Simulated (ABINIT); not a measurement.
# Zero-point renormalisation of the gap of TlCl by perturbation theory

Wanted: Fan–Migdal and Debye–Waller terms at the band edges of TlCl, and their convergence with the wavevector mesh.

Program: ABINIT 10.8.3. Level of theory: DFT LDA, scalar-relativistic, plane waves, PseudoDojo norm-conserving pseudopotentials. Results are calculated unless marked as measured.

## (1) Starting point

The structure is cubic, space group Fm-3m (No. 225). The conventional cell has a = 6.439 Å, b = 6.439 Å, c = 6.439 Å, α = 90.00°, β = 90.00°, γ = 90.00°. Nearest to Tl lie 6 Cl at 3.22 Å. Nearest to Cl lie 6 Tl at 3.22 Å. Farther neighbours and most contacts between anions are not listed.

## (2) Relaxing the structure

Band edges move by tens of meV for each per cent of volume, so cell and ions are relaxed before anything is read from the bands.

Input file relax.abi:

```
# relaxation
ionmov 2
optcell 2
ecutsm 0.5
dilatmx 1.08
ntime 40
tolmxf 2.0d-06
tolvrs 1.0d-14
prtwf 0
prtden 0
chksymtnons 0

# basis, mesh and filling
ecut 31.0
ngkpt 6 6 6
nshiftk 1
shiftk 0.0 0.0 0.0
istwfk *1
occopt 1
nband 10
nstep 100
diemac 9.0
prtebands 0
prtgsr 0

# cell and atoms
acell 8.60417315 8.60417315 8.60417315
rprim 
    -0.7071067812 0.0 0.7071067812
    0.0 0.7071067812 0.7071067812
    -0.7071067812 0.7071067812 0.0
ntypat 2
znucl 81 17
natom 2
typat 1 2
xred 
    0.0 0.0 0.0
    0.5 0.5 0.5
pp_dirpath "./pseudo"
pseudos "Tl.upf, Cl.upf"
```

Started as:

```
$ OMP_NUM_THREADS=1 mpirun -n 8 abinit relax.abi > relax.log
```

Numbers of over 12 decimals in the logs are rounded to 6 here.

The program printed:

```text
- input  file    -> relax.abi
- output file    -> relax.abo
- root for input  files -> relaxi
- root for output files -> relaxo

 Symmetries : space group Fm -3 m (#225); Bravais cF (face-center cubic)
================================================================================
 Values of the parameters that define the memory need of the present run
     intxc =       0    ionmov =       2      iscf =       7    lmnmax =       6
[...]
0.01389    0.11111    0.11111    0.05556
           xangst      0.0000000000E+00  0.0000000000E+00  0.0000000000E+00
[...]
xcart      0.0000000000E+00  0.0000000000E+00  0.0000000000E+00
                      -5.8530857820E+00  5.8530857820E+00  5.8530857820E+00
             xred      0.0000000000E+00  0.0000000000E+00  0.0000000000E+00
                       5.0000000000E-01  5.0000000000E-01  5.0000000000E-01
            znucl       81.00000   17.00000

================================================================================
[key lines of the parts left out:]
pressure_GPa:   3.5142E-05
Total energy (etotal) [Ha]= -7.71395698958760E+01
```

Wall time 21 s (8 MPI ranks of Arm Neoverse V2, shared host); peak memory 0.09 GiB; 2.8 min of CPU time.

Relaxation path:

```
step  energy less that of the first step (eV)  largest force (eV/Å)  volume (Å³)
   1                                   0.0000                0.0000        66.74
   2                                  -0.0081                0.0000        66.22
   3                                  -0.0620                0.0000        57.94
   4                                  -0.0654                0.0000        59.72
   5                                  -0.0656                0.0000        59.44
   6                                  -0.0656                0.0000        59.43
```

```
conventional cell, symmetrised  before  after   change
                         a (Å)   6.439  6.195   -3.8 %
                         b (Å)   6.439  6.195   -3.8 %
                         c (Å)   6.439  6.195   -3.8 %
              volume (Å³/atom)   33.37  29.71  -11.0 %
```

Final coordinates:

```
Tl Cl
1.0
    -3.09732    0.00000    3.09732
     0.00000    3.09732    3.09732
    -3.09732    3.09732    0.00000
Tl Cl
1 1
Direct
  0.00000 0.00000 0.00000
  0.50000 0.50000 0.50000
```

This step gave:

```yaml
free_energy: -2099.0746 eV
volume_per_atom: 29.71 Å³
pressure: 3.51e-5 GPa
```

The cell shrank by 11.0 % in volume.

## (3) Ground state

The ground state, with its potential written out for the Sternheimer part of the self-energy.

Input file gs.abi:

```
# ground state
tolvrs 1.0d-16
prtden 1
prtwf 1

# basis, mesh and filling
ecut 31.0
ngkpt 8 8 8
nshiftk 1
shiftk 0.0 0.0 0.0
istwfk *1
occopt 1
nband 10
nstep 100
diemac 9.0
prtebands 0
prtgsr 0

# cell and atoms
acell 8.277513295 8.277513295 8.277513295
rprim 
    -0.7071067812 0.0 0.7071067812
    0.0 0.7071067812 0.7071067812
    -0.7071067812 0.7071067812 0.0
ntypat 2
znucl 81 17
natom 2
typat 1 2
xred 
    0.0 0.0 0.0
    0.5 0.5 0.5
pp_dirpath "./pseudo"
pseudos "Tl.upf, Cl.upf"

prtpot 1
```

Started as:

```
$ OMP_NUM_THREADS=1 mpirun -n 8 abinit gs.abi > gs.log
```

The program printed:

```text
- input  file    -> gs.abi
- output file    -> gs.abo
- root for input  files -> gsi
- root for output files -> gso

 Symmetries : space group Fm -3 m (#225); Bravais cF (face-center cubic)
================================================================================
 Values of the parameters that define the memory need of the present run
     intxc =       0    ionmov =       0      iscf =       7    lmnmax =       6
     lnmax =       6     mgfft =      45  mpssoang =       3    mqgrid =    3001
[...]
0.04688    0.09375    0.04688    0.02344    0.01172
           xangst      0.0000000000E+00  0.0000000000E+00  0.0000000000E+00
[...]
xcart      0.0000000000E+00  0.0000000000E+00  0.0000000000E+00
                      -5.8530857824E+00  5.8530857824E+00  5.8530857824E+00
             xred      0.0000000000E+00  0.0000000000E+00  0.0000000000E+00
                       5.0000000000E-01  5.0000000000E-01  5.0000000000E-01
            znucl       81.00000   17.00000

================================================================================
[key lines of the parts left out:]
pressure_GPa:  -2.9935E-02
```

The job ended after 11 s (8 MPI ranks; peak memory 0.08 GiB).

Numbers from this step:

| Item | Value |
| --- | --- |
| free energy | -2099.0751 eV |
| pressure | -0.02993 GPa |

The run ends at a pressure of -0.03 GPa.

## (4) Phonons and first-order potentials

Phonons and first-order potentials on the 4×4×4 mesh, with the field response for the long-range dipole terms.

Input file dfpt.abi:

```
ndtset 9

# common to the responses
getwfk_filepath "gso_WFK"
nqpt 1
kptopt 3
rfphon 1
rfatpol 1 2
rfdir 1 1 1
tolvrs 1.0d-08
prtpot 1
prtwf 0
prepgkk 0

# d/dk
qpt1 0.0 0.0 0.0
kptopt1 2
rfphon1 0
rfelfd1 2
iscf1 -3
tolvrs1 0.0
tolwfr1 1.0d-18
prtwf1 1
prtpot1 0

# zone centre: displacements and field
qpt2 0.0 0.0 0.0
kptopt2 2
rfelfd2 3
getddk2 1

# the other wavevectors
qpt3 0.25 0.0 0.0
qpt4 0.5 0.0 0.0
qpt5 0.25 0.25 0.0
qpt6 0.5 0.25 0.0
qpt7 -0.25 0.25 0.0
qpt8 0.5 0.5 0.0
qpt9 -0.25 0.5 0.25
getwfq_filepath3 "gso_WFK"
getwfq_filepath4 "gso_WFK"
getwfq_filepath5 "gso_WFK"
getwfq_filepath6 "gso_WFK"
getwfq_filepath7 "gso_WFK"
getwfq_filepath8 "gso_WFK"
getwfq_filepath9 "gso_WFK"

# basis, mesh and filling
ecut 31.0
ngkpt 8 8 8
nshiftk 1
shiftk 0.0 0.0 0.0
istwfk *1
occopt 1
nband 10
nstep 100
diemac 9.0
prtebands 0
prtgsr 0

# cell and atoms
acell 8.277513295 8.277513295 8.277513295
rprim 
    -0.7071067812 0.0 0.7071067812
    0.0 0.7071067812 0.7071067812
    -0.7071067812 0.7071067812 0.0
ntypat 2
znucl 81 17
natom 2
typat 1 2
xred 
    0.0 0.0 0.0
    0.5 0.5 0.5
pp_dirpath "./pseudo"
pseudos "Tl.upf, Cl.upf"
```

Started as:

```
$ OMP_NUM_THREADS=1 mpirun -n 8 abinit dfpt.abi > dfpt.log
```

The program printed:

```text
- input  file    -> dfpt.abi
- output file    -> dfpt.abo
- root for input  files -> dfpti
- root for output files -> dfpto

 DATASET    1 : space group Fm -3 m (#225); Bravais cF (face-center cubic)
================================================================================
 Values of the parameters that define the memory need for DATASET  1 (RF).
     intxc =       0      iscf =      -3    lmnmax =       6     lnmax =       6
     mgfft =      45  mpssoang =       3    mqgrid =    3001     natom =       2
[...]
[...]
                       outvars : Printing only first  50 k-points.
           xangst      0.0000000000E+00  0.0000000000E+00  0.0000000000E+00
[...]
xcart      0.0000000000E+00  0.0000000000E+00  0.0000000000E+00
                      -5.8530857824E+00  5.8530857824E+00  5.8530857824E+00
             xred      0.0000000000E+00  0.0000000000E+00  0.0000000000E+00
                       5.0000000000E-01  5.0000000000E-01  5.0000000000E-01
            znucl       81.00000   17.00000

================================================================================
```

The job ended after 42 min (8 MPI ranks; peak memory 0.21 GiB; 5.5 h of CPU time).

ε∞:

```
5.17 0.00 0.00
0.00 5.17 0.00
0.00 0.00 5.17
```

The ε∞ is isotropic, 5.17.

## (5) Bands for the sum, k-mesh 4×4×4

The sum over wavevectors needs wavefunctions at k + q, with a few empty bands.

Input file nscf4_20.abi:

```
# bands on the mesh of the sum
iscf -2
getden_filepath "gso_DEN"
tolwfr 1.0d-16
nbdbuf 4
prtwf 1

# basis, mesh and filling
ecut 31.0
ngkpt 4 4 4
nshiftk 1
shiftk 0.0 0.0 0.0
istwfk *1
occopt 1
nband 24
nstep 100
diemac 9.0
prtebands 0
prtgsr 0

# cell and atoms
acell 8.277513295 8.277513295 8.277513295
rprim 
    -0.7071067812 0.0 0.7071067812
    0.0 0.7071067812 0.7071067812
    -0.7071067812 0.7071067812 0.0
ntypat 2
znucl 81 17
natom 2
typat 1 2
xred 
    0.0 0.0 0.0
    0.5 0.5 0.5
pp_dirpath "./pseudo"
pseudos "Tl.upf, Cl.upf"
```

Started as:

```
$ OMP_NUM_THREADS=1 mpirun -n 8 abinit nscf4_20.abi > nscf4_20.log
```

The program printed:

```text
- input  file    -> nscf4_20.abi
- output file    -> nscf4_20.abo
- root for input  files -> nscf4_20i
- root for output files -> nscf4_20o

 Symmetries : space group Fm -3 m (#225); Bravais cF (face-center cubic)
================================================================================
 Values of the parameters that define the memory need of the present run
     intxc =       0    ionmov =       0      iscf =      -2    lmnmax =       6
     lnmax =       6     mgfft =      45  mpssoang =       3    mqgrid =    3001
[...]
typat      1  2
              wtk        0.01563    0.12500    0.06250    0.09375    0.37500    0.18750
                         0.04688    0.09375
           xangst      0.0000000000E+00  0.0000000000E+00  0.0000000000E+00
[...]
xcart      0.0000000000E+00  0.0000000000E+00  0.0000000000E+00
                      -5.8530857824E+00  5.8530857824E+00  5.8530857824E+00
             xred      0.0000000000E+00  0.0000000000E+00  0.0000000000E+00
                       5.0000000000E-01  5.0000000000E-01  5.0000000000E-01
            znucl       81.00000   17.00000

================================================================================
```

Run time: 4.7 s. Hardware: 8 MPI ranks; peak memory 0.07 GiB.

This step gave:

| Item | Value |
| --- | --- |
| gap on the mesh of this run | 1.732 eV |

## (6) Self-energy, k-mesh 4×4×4, fine mesh 4×4×4

The Fan–Migdal and Debye–Waller terms at the band edges. High empty bands enter by the Sternheimer equation, and the divergence of polar coupling at the zone centre is integrated analytically.

Input file eph_q4.abi:

```
# electron-phonon self-energy
optdriver 7
eph_task 4
getddb_filepath "merged_DDB"
getdvdb_filepath "merged_DVDB"
getwfk_filepath "nscf4_20o_WFK"
getpot_filepath "gso_POT"
ddb_ngqpt 4 4 4
eph_ngqpt_fine 4 4 4
eph_stern 1
eph_intmeth 1
zcut 0.01 eV
tmesh 0.0 100.0 9
gw_qprange 0
symsigma 1
eph_frohl_ntheta 12
nfreqsp 241
freqspmax 2.4 eV
prtphdos 0
mixprec 1
boxcutmin 1.1
tolwfr 1.0d-14

# basis, mesh and filling
ecut 31.0
ngkpt 4 4 4
nshiftk 1
shiftk 0.0 0.0 0.0
istwfk *1
occopt 1
nband 20
nstep 100
diemac 9.0
prtebands 0
prtgsr 0

# cell and atoms
acell 8.277513295 8.277513295 8.277513295
rprim 
    -0.7071067812 0.0 0.7071067812
    0.0 0.7071067812 0.7071067812
    -0.7071067812 0.7071067812 0.0
ntypat 2
znucl 81 17
natom 2
typat 1 2
xred 
    0.0 0.0 0.0
    0.5 0.5 0.5
pp_dirpath "./pseudo"
pseudos "Tl.upf, Cl.upf"
```

Input file mrgddb.in:

```
merged_DDB
merged
8
dfpto_DS2_DDB
dfpto_DS3_DDB
dfpto_DS4_DDB
dfpto_DS5_DDB
dfpto_DS6_DDB
dfpto_DS7_DDB
dfpto_DS8_DDB
dfpto_DS9_DDB
```

Input file mrgdv.in:

```
merged_DVDB
merged
28
dfpto_DS2_POT1
dfpto_DS2_POT4
dfpto_DS3_POT1
dfpto_DS3_POT2
dfpto_DS3_POT4
dfpto_DS3_POT5
dfpto_DS4_POT1
dfpto_DS4_POT2
dfpto_DS4_POT4
dfpto_DS4_POT5
dfpto_DS5_POT1
dfpto_DS5_POT4
dfpto_DS6_POT1
dfpto_DS6_POT2
dfpto_DS6_POT3
dfpto_DS6_POT4
dfpto_DS6_POT5
dfpto_DS6_POT6
dfpto_DS7_POT1
dfpto_DS7_POT3
dfpto_DS7_POT4
dfpto_DS7_POT6
dfpto_DS8_POT1
dfpto_DS8_POT4
dfpto_DS9_POT1
dfpto_DS9_POT2
dfpto_DS9_POT4
dfpto_DS9_POT5
```

Started as:

```
$ OMP_NUM_THREADS=1 mpirun -n 8 abinit eph_q4.abi > eph_q4.log
```

The program printed:

```text
- input  file    -> eph_q4.abi
- output file    -> eph_q4.abo
- root for input  files -> eph_q4i
- root for output files -> eph_q4o

 Symmetries : space group Fm -3 m (#225); Bravais cF (face-center cubic)
================================================================================
 Values of the parameters that define the memory need of the present run
     intxc =       0    ionmov =       0      iscf =       7    lmnmax =       6
     lnmax =       6     mgfft =      24  mpssoang =       3    mqgrid =    3001
[...]
tolwfr      1.00000000E-14
            tmesh      0.00000000E+00  1.00000000E+02  9.00000000E+00
            typat      1  2
           xangst      0.0000000000E+00  0.0000000000E+00  0.0000000000E+00
[...]
xcart      0.0000000000E+00  0.0000000000E+00  0.0000000000E+00
                      -5.8530857824E+00  5.8530857824E+00  5.8530857824E+00
             xred      0.0000000000E+00  0.0000000000E+00  0.0000000000E+00
                       5.0000000000E-01  5.0000000000E-01  5.0000000000E-01
             zcut      3.67493222E-04 Hartree
            znucl       81.00000   17.00000

================================================================================
```

Wall time 3.4 s (8 MPI ranks); peak memory 0.08 GiB.

Bands 1 to 10 are filled. Self energy, by row:

```
T (K)   k1  k2  k3  band  E_KS (eV)  E_QP (eV)  E_QP - E_KS (eV)  Re Sigma(E_KS) (eV)  Im Sigma(E_KS) (eV)      Z  Fan-Migdal (eV)  Debye-Waller (eV)
    0  0.5   0   0    10      1.994      2.148             0.154                 0.16                    0  0.965           -0.786              0.945
    0  0.5   0   0    11      3.725      3.572            -0.153               -0.157                    0   0.98           -0.313              0.156
  300  0.5   0   0    10      1.994      1.989            -0.005               -0.006               -0.004  0.718           -10.48              10.48
  300  0.5   0   0    11      3.725      3.613            -0.112               -0.137               -0.002  0.816           -1.814              1.677
  600  0.5   0   0    10      1.994      1.898            -0.095                -0.17               -0.008  0.561           -21.04              20.87
  600  0.5   0   0    11      3.725      3.644            -0.081               -0.118               -0.005  0.689           -3.456              3.338
```

Non-adiabatic Allen-Heine-Cardona theory, fixed cell. Shift of the fundamental gap, on the mass shell against temperature:

```
temperature (K)  shift of the fundamental gap, on the mass shell (meV)
              0                                                   -317
            100                                                   -255
            200                                                   -193
            300                                                   -131
            400                                                    -70
            500                                                     -9
            600                                                     52
            700                                                    113
            800                                                    173
```

## (7) The electron–phonon self-energy, k-mesh 8×8×8, fine mesh 8×8×8

A denser mesh for the sum, with the potentials interpolated from the coarse one.

eph_q8.abi, as its differences from eph_q4.abi of step 6:

```diff
@@ -5,6 +5,6 @@
 getdvdb_filepath "merged_DVDB"
-getwfk_filepath "nscf4_20o_WFK"
+getwfk_filepath "nscf8_20o_WFK"
 getpot_filepath "gso_POT"
 ddb_ngqpt 4 4 4
-eph_ngqpt_fine 4 4 4
+eph_ngqpt_fine 8 8 8
 eph_stern 1
@@ -25,3 +25,3 @@
 ecut 31.0
-ngkpt 4 4 4
+ngkpt 8 8 8
 nshiftk 1
```

Started as:

```
$ OMP_NUM_THREADS=1 mpirun -n 8 abinit eph_q8.abi > eph_q8.log
```

The program printed:

```text
- input  file    -> eph_q8.abi
- output file    -> eph_q8.abo
- root for input  files -> eph_q8i
- root for output files -> eph_q8o

 Symmetries : space group Fm -3 m (#225); Bravais cF (face-center cubic)
================================================================================
 Values of the parameters that define the memory need of the present run
     intxc =       0    ionmov =       0      iscf =       7    lmnmax =       6
     lnmax =       6     mgfft =      24  mpssoang =       3    mqgrid =    3001
[...]
tolwfr      1.00000000E-14
            tmesh      0.00000000E+00  1.00000000E+02  9.00000000E+00
            typat      1  2
           xangst      0.0000000000E+00  0.0000000000E+00  0.0000000000E+00
[...]
xcart      0.0000000000E+00  0.0000000000E+00  0.0000000000E+00
                      -5.8530857824E+00  5.8530857824E+00  5.8530857824E+00
             xred      0.0000000000E+00  0.0000000000E+00  0.0000000000E+00
                       5.0000000000E-01  5.0000000000E-01  5.0000000000E-01
             zcut      3.67493222E-04 Hartree
            znucl       81.00000   17.00000

================================================================================
```

Wall time 7.7 s (8 MPI ranks); peak memory 0.1 GiB; 61 s of CPU time.

Bands 1 to 10 are filled. Self energy, by row:

```
T (K)   k1  k2  k3  band  E_KS (eV)  E_QP (eV)  E_QP - E_KS (eV)  Re Sigma(E_KS) (eV)  Im Sigma(E_KS) (eV)      Z  Fan-Migdal (eV)  Debye-Waller (eV)
    0  0.5   0   0    10      1.994      2.077             0.083                0.087                    0  0.955           -0.816              0.903
    0  0.5   0   0    11      3.725      3.644            -0.081               -0.084                    0  0.973           -0.233              0.149
  300  0.5   0   0    10      1.994      2.008             0.014                0.019               -0.003  0.745           -7.971              7.991
  300  0.5   0   0    11      3.725      3.646             -0.08               -0.096               -0.002  0.826           -1.361              1.265
  600  0.5   0   0    10      1.994      1.969            -0.025               -0.042               -0.007  0.595           -15.94              15.89
  600  0.5   0   0    11      3.725      3.645             -0.08               -0.114               -0.004  0.705           -2.628              2.515
```

Non-adiabatic Allen-Heine-Cardona theory, fixed cell. Shift of the fundamental gap, on the mass shell against temperature:

```
temperature (K)  shift of the fundamental gap, on the mass shell (meV)
              0                                                   -171
            100                                                   -148
            200                                                   -131
            300                                                   -115
            400                                                   -101
            500                                                    -87
            600                                                    -72
            700                                                    -58
            800                                                    -44
```

On the mass shell the zero-point shift moves by +146 meV from the mesh before.

[end of part 1 of 3]

[Launcher and loader lines and one remark on files are left out of these logs.]

[Logs are printed without paths, hosts, clocks, repeated set-up lines and the standing remarks that a program may print on its own settings, such as how far it seeks lower states.]

[Hosts, paths, dates, database ids (printed as entryN), source tags and the programs' standing remarks are cut or masked in the printed files.]
